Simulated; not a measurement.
# Charge state −1 of V_Cd in CdSe (P6_3mc), part 2 of 2

One charge state (−1) of a vacancy in CdSe (P6_3mc), run in a cell of 72 host atoms with 1 Cd taken out.

Plane-wave PAW DFT, r2SCAN; relaxation and single points of a defect supercell at fixed charge in a uniform background.

So far: The structure; Geometry, r2SCAN.

## 3. Single point on the relaxed structure

Level of this step: plane-wave PAW DFT, r2SCAN; single point of a charged defect supercell on the structure relaxed with r2SCAN; PAW set soft_1.

The relaxed structure is kept and the sampling changed to a 2×2×2 shifted mesh. This run also reports how far each state near the gap is spread, and the spin density at the nuclei.

The sampling is now a 2×2×2 shifted mesh.

qm1_M1.point/input.yaml

```yaml
crystal:
  checkpoint: "../qm1_M1.relax.run"
  host: checkpoint
total_charge: -1
basis:
  ecutwfc: 500
  xc_grid: 2
hamiltonian:
  xc: r2scan
  pseudopotentials: { kind: paw, paw: { folder: soft_1 } }
kpoints:
  mp_grid: { grid: [2, 2, 2], shift: [0.5, 0.5, 0.5] }
magnetization:
  spin_polarized: true
  initial_magnetization: 1
  spin_locking: { lock_magnetization: hard }
scf:
  occupations: { method: fermi_dirac, width: 0.01 }
  max_iter: 100
output:
  forces: true
  eigenvalues: true
  charged_corrections:
    epsilon: [8.02, 8.02, 8.09]
    static_epsilon: [11.43, 11.43, 12.09]
    defect_position: [0.444444, 0.555556, 0.500029]
  eigenstates: { localisation: true }
  populations: true
  efg: {}
  band_densities: [{ bands: [v1, v1] }, { bands: [c1, c1] }]
  write_density: true
  write_potential: true
  volumetric_format: npy
  elf: true
checkpoint:
  read: "../qm1_M1.relax.run"
  write: "../qm1_M1.point.run"
  compress: false
  write_wavefunctions: false
  write_every: 100000
```

Command:

```
dft run input.yaml --threads 6 --pin off --max-ram 37683MiB --backend cuda --events-out ev --progress --plain --runs-dir out
```

Numbers of over 12 decimals in the logs are rounded to 6 here.

Output:

```text
[...]
crystal.checkpoint: the structure is that of <dir>, a `relax` run, at its step 9: its result, under r2scan at a charge of -1 e; 71 atoms read, 0 with a starting moment; crystal.structure_sha256 for this input is
Cd: output.efg is read without spin–orbit coupling, which moves field gradients at and beside such atoms by some per cent and up to a factor of two; PAW files take it under magnetization.noncollinear and magnetization.spin_orbit
[...]
concurrent solve slots: 4 of 6 are kept, ahead of what memory takes: no pass of the eigensolver takes more rounds on 4
[...]
GPU FFT provider: cuFFT
GPU libraries: cuBLAS 13.8.2, cuFFT 12.4.0, cuSOLVER 12.3.4
Crystal: 71 atoms, lattice volume = 2079.577 Å³
Basis set: ecut = 500 eV, 52785 PW (Γ), exchange–correlation on 192×192×216 points (8 copies of the dense FFT grid, shifted against one another)
Bands: 767, of which v1, the nominal top of the filled ones, is band 639 counted from 1 (638 counted from 0)
Symmetry: 1 space group operations
[...]
k-points: 4 of 8 (time reversal used)
[...]
Stability of the state it starts from, as read at its close in the collinear treatment: not read, because the mixer in use, unlike msr1, does not test its closes by its own steps (another_mixer); its run was given moments
Starting moments: Σ|m| = 1 μB on 71 of 71 sites; this step starts from the density that it was given
[...]
GPU buffer pool allocated for 995328 grid points (all kernels)
[...]
SCF iter  11: F=-486646.262763 eV  HF=-486646.262763 eV  |F-HF|=1.28e-9  |Δ(HF+E_count)|=   2.14e-8  Δρ=5.53e-7 (↑5.53e-7 ↓5.48e-7)  dr2=1.42e-8  dr2_τ=1.62e-10  dr2_m=8.74e-11  M=1.000 μB ∫|m|=1.141 μB  ethr=7.83e-12  ⟨swp⟩=10.0  Hψ=44433  notcnv=0
SCF 1 converged in 11 iterations: F = -486646.262763 eV  dr2 = 1.42e-8
[...]
this state was not tested for a lower state beside it, because the mixer in use, unlike msr1, does not test its closes by its own steps (another_mixer; see scf.mixing.algorithm and scf.lower_state_search)
SCF converged after 11 iterations
Magnetization: 1.0000 μB (639.0000 up, 638.0000 down)
Absolute magnetization: 1.1263 μB (∫|ρ↑−ρ↓|, with the PAW one-centre terms)
[...]
Per-site moments (μB) at R_I (Å): [(0.000324845, 1.093263), (0.000311102, 1.097904), (0.00910846, 1.096447), [... 68 left out ...]
Free energy (F): -486646.262763 eV
[...]
Internal energy: -486646.257339 eV  (E = F + TS)
E sigma→0 (E₀):  -486646.260051 eV
Entropy (-TS):   -0.005424 eV (-0.076 meV/atom)
Fermi energy:    6.460898 (↑ 7.332733, ↓ 6.460892) eV
[...]
--- Forces (eV/Å), atoms counted from 1 ---
  atom   1  Cd     0.02630351    -0.01090869     0.00562099
  atom   2  Cd     0.00717192     0.00910784     0.01581006
  [... 2 atoms left out ...]
  atom   5  Cd     0.06783177    -0.06097299     0.04682984
  [... 4 atoms left out ...]
  atom  10  Cd    -0.00776764     0.04131055    -0.02080794
  [... 1 atom left out ...]
  atom  12  Se    -0.02957104    -0.00475438     0.00501378
  atom  13  Cd    -0.01371372    -0.02420055    -0.01283526
  atom  14  Cd    -0.04378896     0.03552808     0.02626216
  [... 21 atoms left out ...]
  atom  36  Se    -0.00524661     0.00650526    -0.00512132
  [... 1 atom left out ...]
  atom  38  Se     0.01803794    -0.01619542    -0.01724978
  [... 2 atoms left out ...]
  atom  41  Cd    -0.04032898    -0.00927181    -0.00932594
  [... 1 atom left out ...]
  atom  43  Se     0.00218761     0.02245399     0.00335707
  [... 1 atom left out ...]
  atom  45  Cd    -0.05436802     0.02328860     0.02278348
  [... 26 atoms left out ...]
  max |Σ_I F_I| component: 1.21e-3 eV/Å
--- PAW observables at the nuclei: V_zz in 10²¹ V/m², potentials from the cell's mean, atoms counted from 1 ---
  [... 8 lines on atoms farther from the defect left out ...]
  atom   5  Cd V_zz =    -5.172328   η = 0.1312   by run symmetry: allowed
            electrostatic potential = -7703.900022 V   contact ρ = 1092717.696663 e/Å³   contact ρ_s (e/Å³): all electrons -0.440882, valence -0.420457
  [... 8 lines on atoms farther from the defect left out ...]
  atom  10  Cd V_zz =    -5.251046   η = 0.1779   by run symmetry: allowed
[...]
atom  12  Se V_zz =    -5.043028   η = 0.2973   by run symmetry: allowed
[...]
atom  13  Cd V_zz =    -4.180391   η = 0.2050   by run symmetry: allowed
[...]
atom  14  Cd V_zz =    -5.984951   η = 0.1427   by run symmetry: allowed
[...]
atom  36  Se V_zz =    -1.366586   η = 0.6344   by run symmetry: allowed
[...]
atom  38  Se V_zz =   -10.719418   η = 0.1087   by run symmetry: allowed
[...]
atom  41  Cd V_zz =    -5.007276   η = 0.2315   by run symmetry: allowed
[...]
atom  43  Se V_zz =    -4.902257   η = 0.3182   by run symmetry: allowed
[...]
atom  45  Cd V_zz =    -5.987934   η = 0.1595   by run symmetry: allowed
[...]
F Makov-Payne    = n/a  (the rows are of the electrons' constant alone; dft place-levels tells what screens the charge)
[...]
--- Band table (eV; the first three rows and the last of 8) ---
[...]
[... further k-points left out ...]
--- Löwdin populations: 71 sites ---
  site symbol       q [e]    m [muB]
     0     Cd     18.7393    -0.0001
     1     Cd     18.7411    -0.0002
  [... 2 atoms left out ...]
     4     Cd     18.7478    -0.0007
  [... 4 atoms left out ...]
     9     Cd     18.7475    -0.0004
  [... 1 atom left out ...]
    11     Se     16.9384     0.1472
    12     Cd     18.7478    -0.0005
    13     Cd     18.7520     0.0000
  [... 21 atoms left out ...]
    35     Se     16.9242     0.2549
  [... 1 atom left out ...]
    37     Se     16.9715     0.0494
  [... 2 atoms left out ...]
    40     Cd     18.7469    -0.0004
  [... 1 atom left out ...]
    42     Se     16.9372     0.1546
  [... 1 atom left out ...]
    44     Cd     18.7520     0.0000
  [... 26 atoms left out ...]
  spilling = 0.004959 (of n_electrons = 1277.000000)
--- Band densities, each state counted as filled ---
  window                                       electrons  max residual (eV)  cut levels
  bands: [v1, v1]                    1.000000 + 1.000000             6.8e-8           0
  bands: [c1, c1]                    1.000000 + 1.000000             1.2e-4           0
```

The job ended after 78 s (1 × NVIDIA H100 80GB HBM3 with 6 threads of AMD EPYC 7R13 (Zen 3), shared host; peak memory 8.6 GiB; 5.9 min of CPU time).

Under r2SCAN at a 2×2×2 shifted mesh the largest force component on this structure is 0.12 eV/Å, so it isn't at rest in these settings.

States next to the filling edge at the first k-point, on the run's own zero (eigenstates.tsv). The participation number counts the atoms that a state is spread over, of 71; bands count from 0.

| spin | band | energy (eV) | occupation | participation | largest share on | share |
| --- | --- | --- | --- | --- | --- | --- |
| down | 632 | 5.999 | 1.00 | 39.6 | Se15 | 0.05 |
| down | 633 | 6.032 | 1.00 | 41.2 | Se38 | 0.06 |
| down | 634 | 6.078 | 1.00 | 42.7 | Se43 | 0.06 |
| down | 635 | 6.128 | 1.00 | 44.2 | Se36 | 0.05 |
| down | 636 | 6.205 | 1.00 | 16.0 | Se12 | 0.20 |
| down | 637 | 6.348 | 1.00 | 11.4 | Se38 | 0.25 |
| down | 638 | 6.478 | 0.15 | 6.2 | Se36 | 0.37 |
| down | 639 | 8.766 | 0.00 | 69.8 | Cd17 | 0.02 |
| down | 640 | 9.297 | 0.00 | 59.3 | Cd26 | 0.03 |
| down | 641 | 9.367 | 0.00 | 58.7 | Cd33 | 0.03 |
| down | 642 | 9.584 | 0.00 | 65.6 | Cd2 | 0.02 |
| up | 633 | 6.010 | 1.00 | 43.3 | Se38 | 0.05 |
| up | 634 | 6.044 | 1.00 | 43.4 | Se43 | 0.06 |
| up | 635 | 6.072 | 1.00 | 39.3 | Se36 | 0.07 |
| up | 636 | 6.123 | 1.00 | 26.5 | Se12 | 0.13 |
| up | 637 | 6.276 | 1.00 | 20.2 | Se36 | 0.16 |
| up | 638 | 6.300 | 1.00 | 15.3 | Se38 | 0.20 |
| up | 639 | 8.753 | 0.00 | 69.9 | Cd17 | 0.02 |
| up | 640 | 9.286 | 0.00 | 59.4 | Cd26 | 0.03 |
| up | 641 | 9.356 | 0.00 | 58.8 | Cd33 | 0.03 |
| up | 642 | 9.576 | 0.00 | 65.9 | Cd2 | 0.02 |
| up | 643 | 9.726 | 0.00 | 61.9 | Cd25 | 0.03 |

Valence electrons by atom (Löwdin), nearest atoms first, with the excess over far atoms of the same element, which can also hold differences between inequivalent host sites (the log counts sites from 0):

| atom | distance from the centre (Å) | electrons | excess |
| --- | --- | --- | --- |
| Se38 | 2.41 | 16.972 | -0.118 |
| Se12 | 2.44 | 16.938 | -0.151 |
| Se43 | 2.46 | 16.937 | -0.152 |
| Se36 | 2.60 | 16.924 | -0.165 |
| Cd14 | 4.20 | 18.752 | 0.012 |
| Cd45 | 4.21 | 18.752 | 0.012 |
| Cd10 | 4.22 | 18.748 | 0.008 |
| Cd41 | 4.23 | 18.747 | 0.007 |

The largest moments in the atoms' spheres: Se36 0.16, Se43 0.10, Se12 0.09, Se28 0.04, Se59 0.03, Se51 0.03 μB.

Isotropic hyperfine couplings from the contact spin densities (Fermi contact term with core polarisation, no dipolar part), the largest:

| atom | isotope | distance from the centre (Å) | contact spin density (e/Å³) | A (MHz) |
| --- | --- | --- | --- | --- |
| Se36 | 77Se | 2.60 | 0.649 | 82.3 |
| Cd29 | 111Cd | 4.29 | -0.527 | 74.4 |
| Cd60 | 111Cd | 4.29 | -0.520 | 73.3 |
| Se43 | 77Se | 2.46 | 0.549 | 69.6 |
| Se12 | 77Se | 2.44 | 0.533 | 67.6 |
| Cd68 | 111Cd | 4.25 | -0.454 | 64.1 |
| Cd5 | 111Cd | 4.24 | -0.441 | 62.2 |
| Cd34 | 111Cd | 4.28 | -0.437 | 61.7 |
| Cd44 | 111Cd | 4.24 | -0.392 | 55.3 |
| Cd13 | 111Cd | 4.24 | -0.373 | 52.7 |

Spin density in the ac plane at fractional y = 0.556, through the centre, with atoms of Cd and Se within 0.45 Å of it.

Values in units of 1e-3 e/Å³, 13 rows by 16 columns, each cell a mean:
```
 0.0  0.2  0.1  0.0  0.3  0.2  0.1  0.2  0.0  0.2  0.1  0.0  0.3  0.0  0.1  0.2
 0.0  0.0  0.0  0.0  0.1  0.1  0.0  0.0  0.0  0.0  0.1  0.0  0.0  0.0  0.0  0.1
 0.1  0.1  0.0  0.0  0.0  0.1  0.5  0.3  0.0 -0.1  0.0  0.0 -0.1  0.0  0.0  0.0
 1.1  1.0  0.7  0.4  0.0  1.4  5.2  2.3  1.1  0.0  0.1  1.2  0.1  1.0  0.2  0.1
 0.5  0.3  1.2  0.5  0.0  0.7  2.5  3.3  4.4  0.2  0.1  0.7  0.0  0.9  0.2  0.0
 0.0  0.1  0.3  0.0  0.1  0.2  0.4  1.3  0.4  0.3 -0.1  0.1  0.2  0.1  0.0  0.0
 0.2  2.1  2.4  0.2  3.3  5.4  0.8  0.1  3.6  7.4  0.9  0.6  3.9  0.8  0.6  0.8
 0.5 -0.3 -0.2  0.3  3.8  6.8  1.0  0.2  4.5  8.0  1.1 -0.3 -0.6 -0.2  1.0  1.3
 0.0 -0.1 -0.1 -0.1 -0.1  0.2  0.0  0.0  0.2  0.0 -0.2 -0.1 -0.1  0.0  0.0  0.0
 0.2  0.4  0.7  0.1 -0.1  0.2  0.7  0.3  0.4 -0.1 -0.2  1.0  1.0  0.2  0.0 -0.1
 1.3  1.1  1.7  1.1  0.0  0.7  2.1  0.6  1.9  0.0  0.3  2.6  0.5  2.7  0.5  0.0
 0.4  0.6  0.2  0.1  0.0  0.1  0.2  0.4  0.4  0.0  0.0  0.1  0.6  1.3  0.2  0.0
 0.0  0.2  0.2  0.0  0.0  0.0  0.1  0.3  0.0  0.0  0.0  0.0  0.3  0.1  0.0  0.0
```
Columns run along a (13.0 Å), rows up along c (14.2 Å). Atoms in or near the plane, at fractional coordinates: Cd at (0.11, 0.00), Se at (0.11, 0.19), Cd at (0.12, 0.50), Se at (0.11, 0.69), Cd at (0.44, 0.00), Se at (0.44, 0.19), Se at (0.45, 0.67), Cd at (0.78, 0.00), Se at (0.78, 0.19), Cd at (0.77, 0.50), Se at (0.78, 0.69).

Electrostatic potential energy in the ac plane at fractional y = 0.556, through the centre, with atoms of Cd and Se within 0.45 Å of it. With pseudopotentials it is smooth inside the atoms' cores, unlike the true potential.

Ten even steps from '0' (-19 eV) to '9' (13 eV), each cell a mean:
```
8620002688888720001588888740000478888
8875457888888875456888888886446788888
9998889999899999889999999999889999999
9999999999999999999999999999999999999
9999999998888999999998888999999998888
8887678888778898889987778887667888878
8744644788778864445788788863553588888
8637973688888735983588888844995388989
9853435899999854663689999874444689999
9987778999999987668999999988778899999
9863235789999999999999999863224789999
8620001589999999999999998730000378999
8620001588889999999999888740001488888
8875446888788999999998888875446888888
9998889999889999999999999999889999999
9999999999999999999999999999999999999
9999999998888999999998888999999998888
8886668888788887668888778887667888778
8734644788888844553688888863553588888
8637973689998736983589999844995388989
9853335899999863334799999874334689999
9887778999999987778899999988778899999
8752135889999853124789999864223689999
8510001689998610000489998730000378999
```
Columns run along a (13.0 Å; values clipped at the 3rd and 97th percentile), rows up along c (14.2 Å). Atoms in or near the plane, at fractional coordinates: Cd at (0.11, 0.00), Se at (0.11, 0.19), Cd at (0.12, 0.50), Se at (0.11, 0.69), Cd at (0.44, 0.00), Se at (0.44, 0.19), Se at (0.45, 0.67), Cd at (0.78, 0.00), Se at (0.78, 0.19), Cd at (0.77, 0.50), Se at (0.78, 0.69).

ELF in the ac plane at fractional y = 0.556, through the centre, with atoms of Cd and Se within 0.45 Å of it. It is the smooth field of the valence electrons, not physical close to the nuclei.

Ten even steps from '0' (0.01) to '9' (0.85), each cell a mean:
```
3236753236764135763236775224774225776
5212321257776212221247776312222136777
4100001246664210000135665310000135665
1000000012221000000011221000000001222
0123332101111112221111110012332111111
2578887521111256776421211368888631111
4887579841112588778742112698558972111
6884148861114885227863113797226884112
5788888741014898668973002688888863001
1355554310001589999741000234555420000
0122332111100013553100000122332110000
1136974224665200000024542135985212443
3135763237888720000368875224764225777
5212322257888730000368886312322136787
4100111245676410000246664310100135666
1000000012222100000012221000000001222
0123332111111112332111111112332111111
2578887421111478887521111368888631111
4887579841113797568852112698558962111
6884148862015885137873113797226884112
5788888741014788888852002688888863001
1345554310001345555320000245555420000
1123332100000123332110000112332110000
1247974213432136984212442135995312443
```
Columns run along a (13.0 Å), rows up along c (14.2 Å). Atoms in or near the plane, at fractional coordinates: Cd at (0.11, 0.00), Se at (0.11, 0.19), Cd at (0.12, 0.50), Se at (0.11, 0.69), Cd at (0.44, 0.00), Se at (0.44, 0.19), Se at (0.45, 0.67), Cd at (0.78, 0.00), Se at (0.78, 0.19), Cd at (0.77, 0.50), Se at (0.78, 0.69).

From the caveats of place-levels on the r2SCAN run of this state at a 2×2×2 shifted mesh, each cut to its opening words:

- charge −1 (1 μB): it parts from the run at its places by a charge that spreads by about 3.6 Å along one vector (2 Å or more is wide), by its potential at epsilon [8.02, 8.02, [...]
- charge −1 (1 μB): the host's ions (past the first shell or, of a walk that freed a part, those that it held) aren't shown at rest: they stand up to 0.169 Å off their sites, 3.85 [...]
- charge −1 (1 μB): flagged: stability check not made

## 4. Results

- charge: −1
- total moment: 1.00 μB, locked in the input
- energy gained in the first finished relaxation of this state as set up: 0.90 eV, from the randomly displaced start
- largest displacement from the ideal sites: 0.25 Å
- atoms nearest to the centre: Se 2.41, Se 2.44, Se 2.46, Se 2.60, Cd 4.20, Cd 4.21, Cd 4.22, Cd 4.23, Cd 4.24, Cd 4.24, Cd 4.24, Cd 4.25, Cd 4.25 Å
- correction by place-levels, image charge and alignment (r2SCAN): 0.36 eV
- states at the filling edge: filled in part
- largest moment in an atom's sphere: 0.16 μB on Se36

In words: At charge −1 the cell relaxes by 0.90 eV from its start (a figure that depends in part on that start) in its first finished relaxation; after the last one (r2SCAN) atoms stand up to 0.25 Å from the ideal sites. place-levels (r2SCAN) holds charge −1 at 1 μB, and puts (0/−1) at 0.11 eV and (−1/−2) at 0.42 eV above the valence top, with a gap of 1.10 eV. The energy fell by 0.905 eV from the randomly displaced start; against the sites as typed, Se38 ends farthest off, by 0.25 Å, once the mean shift is taken out. Against a neutral run at the same places, place-levels reads the difference in charge as wide (3.61 Å where it is widest against the cell, wide from 1.95 Å); the carrier so read can be that of either run. Under r2SCAN at a 2×2×2 shifted mesh, some levels at the filling edge are filled in part, under a smearing of 0.01 eV. Limits: r2SCAN makes the gap too small and tends to spread out bound carriers; spin–orbit coupling, which can matter with heavy atoms, is left out; force components of up to 0.12 eV/Å remain in a run at the final settings.

[Logs are printed without paths, hosts, clocks, repeated set-up lines and the standing remarks that a program may print on its own settings, such as how far it seeks lower states.]

[Hosts, paths, dates, database ids (printed as entryN), source tags and the programs' standing remarks are cut or masked in the printed files.]

[A defect's name tells the site on which it was built; relaxed atoms can leave that site.]

[For some hosts the program warned that the k-mesh of the response run may be too coarse for force constants and the static dielectric constant; such warnings are not shown here.]
